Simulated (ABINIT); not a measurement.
# BN (R3m): G0W0 in ABINIT against the screening cutoff in the self-energy, part 2 of 2

Aim: move the screening cutoff in the self-energy of a G0W0 run on BN (R3m) over a wide range.

ABINIT 10.8.3; LDA and many-body steps on it, plane waves. Known limits of the many-body steps: not at the basis limit.

So far. Step 2 (Screening, 6×6×6 mesh, 33 bands, screening to 176.9 eV): Local fields lower ε∞ by 9 %. Step 5 (2.3 Ha): The gap on the mesh goes from 4.13 eV to 5.83 eV, a correction of +1.70 eV.

**6. 3.2 Ha**

Level of this step: G0W0 on LDA, plane waves, norm-conserving pseudopotentials (ABINIT).

File run.abi:

```
acell 3*1.0 Angstrom
rprim 
  1.251121783212 0.722335498301 3.372934403305
  -1.251121783212 0.722335498301 3.372934403305
  -0.000000000000 -1.444670996678 3.372934403289
ntypat 2
znucl 5 7
natom 2
typat 1 2
xred 
  0.999671200000 0.999671200000 0.999671200000
  0.332761800000 0.332761800000 0.332761800000
pp_dirpath "pseudos"
pseudos "B.upf, N.upf"
ecut 36
ngkpt 6 6 6
nshiftk 1
shiftk 0 0 0
kptopt 1
chksymbreak 0
istwfk *1
occopt 1
irdwfk 1
optdriver 4
nband 33
gwcalctyp 0
ecutsigx 36
symsigma 1
nkptgw 3
kptgw 
  -0.3333333333 0.3333333333 0.0000000000
  0.5000000000 0.5000000000 0.0000000000
  0.0000000000 0.0000000000 0.0000000000
bdgw 
  3 6
  3 6
  3 7
ecuteps 3.2
irdscr 1
ppmodel 1
indata_prefix "in"
outdata_prefix "out"
tmpdata_prefix "tmp"
```

On the command line:

```bash
OMP_NUM_THREADS=1 mpirun -n 4 abinit run.abi > log
```

Output:

```text
.Version 10.8.3 of ABINIT. v10.8.2 released Aug 2026.

 Symmetries : space group R3 m (#160); Bravais hR (rhombohedral)
[... echo of the input left out ...]
== DATASET  1 ==================================================================
-   mpi_nproc: 4, omp_nthreads: 1 (-1 if OMP is not activated)

--- !DatasetInfo
iteration_state: {dtset: 1, }
dimensions: {natom: 2, nkpt: 32, mband: 33, nsppol: 1, nspinor: 1, nspden: 1, mpw: 1289, }
cutoff_energies: {ecut:  36.0, pawecutdg:  -1.0, }
[...]
Band     E0 <VxcDFT>   SigX SigC(E0)      Z dSigC/dE  Sig(E)    E-E0       E
[...]
6  14.067 -14.384  -7.395  -4.486   0.832  -0.202 -12.302   2.082  16.149
        7  14.067 -14.384  -7.395  -4.486   0.832  -0.202 -12.302   2.082  16.149

== END DATASET(S) ==============================================================
================================================================================

 -outvars: echo values of variables after computation  --------
           etotal      0.0000000000E+00
            nband          33
             nkpt          32
          spgroup         160
 [... the other variables as echoed above ...]

 Calculation completed.
```

Wall time 4.2 s (4 MPI ranks of Arm Neoverse V2, shared host); peak memory 0.45 GiB; 17 s of CPU time.

This step gave:

- G0W0 gap on the points computed: 5.820 eV
- starting gap on the mesh: 4.132 eV
- k of the valence top: -0.3333, 0.3333, 0
- k of the conduction bottom: 0.5, 0.5, 0
- least direct G0W0 gap on the computed points: 6.351 eV

Against the run before, the gap moves by −0.009 eV.

**7. 4.9 Ha**

Edit run.abi of step 6 so:

```diff
@@ -37,3 +37,3 @@
   3 7
-ecuteps 3.2
+ecuteps 4.9
 irdscr 1
```

Output:

```text
.Version 10.8.3 of ABINIT. v10.8.2 released Aug 2026.

 Symmetries : space group R3 m (#160); Bravais hR (rhombohedral)
[... echo of the input left out ...]
== DATASET  1 ==================================================================
-   mpi_nproc: 4, omp_nthreads: 1 (-1 if OMP is not activated)

--- !DatasetInfo
iteration_state: {dtset: 1, }
dimensions: {natom: 2, nkpt: 32, mband: 33, nsppol: 1, nspinor: 1, nspden: 1, mpw: 1289, }
cutoff_energies: {ecut:  36.0, pawecutdg:  -1.0, }
[...]
Band     E0 <VxcDFT>   SigX SigC(E0)      Z dSigC/dE  Sig(E)    E-E0       E
[...]
6  14.067 -14.384  -7.395  -4.523   0.829  -0.206 -12.338   2.046  16.112
        7  14.067 -14.384  -7.395  -4.523   0.829  -0.206 -12.338   2.046  16.112

== END DATASET(S) ==============================================================
================================================================================

 -outvars: echo values of variables after computation  --------
           etotal      0.0000000000E+00
            nband          33
             nkpt          32
          spgroup         160
 [... the other variables as echoed above ...]

 Calculation completed.
```

Run time: 5 s. Hardware: 4 MPI ranks; peak memory 0.45 GiB; 20 s of CPU time.

This step gave:

```
G0W0 gap on the points computed              : 5.765 eV
starting gap on the mesh                     : 4.132 eV
k of the valence top                         : -0.3333, 0.3333, 0
k of the conduction bottom                   : 0.5, 0.5, 0
least direct G0W0 gap on the computed points : 6.274 eV
```

Against the run before, the gap moves by −0.055 eV.

**8. 6.5 Ha**

Edit run.abi of step 7 so:

```diff
@@ -37,3 +37,3 @@
   3 7
-ecuteps 4.9
+ecuteps 6.5
 irdscr 1
```

Output:

```text
.Version 10.8.3 of ABINIT. v10.8.2 released Aug 2026.

 Symmetries : space group R3 m (#160); Bravais hR (rhombohedral)
[... echo of the input left out ...]
== DATASET  1 ==================================================================
-   mpi_nproc: 4, omp_nthreads: 1 (-1 if OMP is not activated)

--- !DatasetInfo
iteration_state: {dtset: 1, }
dimensions: {natom: 2, nkpt: 32, mband: 33, nsppol: 1, nspinor: 1, nspden: 1, mpw: 1289, }
cutoff_energies: {ecut:  36.0, pawecutdg:  -1.0, }
[...]
Band     E0 <VxcDFT>   SigX SigC(E0)      Z dSigC/dE  Sig(E)    E-E0       E
[...]
6  14.067 -14.384  -7.395  -4.536   0.828  -0.207 -12.352   2.032  16.098
        7  14.067 -14.384  -7.395  -4.536   0.828  -0.207 -12.352   2.032  16.098

== END DATASET(S) ==============================================================
================================================================================

 -outvars: echo values of variables after computation  --------
           etotal      0.0000000000E+00
            nband          33
             nkpt          32
          spgroup         160
 [... the other variables as echoed above ...]

 Calculation completed.
```

It took 7.1 s on 4 MPI ranks; peak memory 0.72 GiB; 28 s of CPU time.

This step gave:

```yaml
g0w0_gap_on_the_points_computed: 5.771 eV
starting_gap_on_the_mesh: 4.132 eV
k_of_the_valence_top: -0.3333, 0.3333, 0
k_of_the_conduction_bottom: 0.5, 0.5, 0
least_direct_g0w0_gap_on_the_computed_points: 6.276 eV
```

Against the run before, the gap moves by +0.006 eV.

**9. The runs together**

Times are wall times on 4 MPI ranks of Arm Neoverse V2, shared host, good to a factor of about two. A run's time includes the screening step that it read.

```csv
run,mesh,bands,screening cutoff (eV),DFT gap (eV),gap on the mesh (eV),direct (eV),ε∞ used,time
0.7 Ha,6×6×6,33,19,4.132,6.710,7.488,3.86,38 s
1.3 Ha,6×6×6,33,35.4,4.132,6.252,6.950,3.86,37 s
2.3 Ha,6×6×6,33,62.6,4.132,5.829,6.379,3.86,38 s
3.2 Ha,6×6×6,33,87.1,4.132,5.820,6.351,3.86,38 s
4.9 Ha,6×6×6,33,133.3,4.132,5.765,6.274,3.86,38 s
6.5 Ha,6×6×6,33,176.9,4.132,5.771,6.276,3.86,41 s
```

**10. Outcome**

| Item | Value |
| --- | --- |
| 0.7 Ha | 6.710 eV |
| 1.3 Ha | 6.252 eV |
| 2.3 Ha | 5.829 eV |
| 3.2 Ha | 5.820 eV |
| 4.9 Ha | 5.765 eV |
| 6.5 Ha | 5.771 eV |
| known limits | not at the basis limit |

**Reading.** The setting moved: screening cutoff in the self-energy. From 0.7 Ha to 6.5 Ha the gap moves by −0.94 eV. It holds to 0.03 eV from 4.9 Ha on. Bands and screening cutoff are coupled, so a series along one setting does not show full convergence. Bands and cutoff are finite, so the gap is not at the basis limit. The miss can reach some tenths of an eV and take either sign; the mesh is an error of its own. In the G0W0 runs levels were corrected at 3 k points alone, so a gap called «on the mesh» is the least over those, and an edge elsewhere would be missed.

[Paths, hosts, dates, memory and timing lines, banners, echoed tables and standing remarks are left out of the program output.]

[Logs are printed without paths, hosts, clocks, repeated set-up lines and the standing remarks that a program may print on its own settings, such as how far it seeks lower states.]

[Runs of the session that timed out or met a known fault of the program may be left out.]

[Hosts, paths, dates, database ids (printed as entryN), source tags and the programs' standing remarks are cut or masked in the printed files.]

[G0W0 gaps are taken among the corrected bands and points alone; a level outside them can change the order at an edge.]

[Where the unnamed code stands beside ABINIT at settings called matched, ABINIT's density can come from a denser mesh and the files from another edition; pairs whose starting gaps differed by over 0.03 eV were left out, so agreement reads better than it is.]
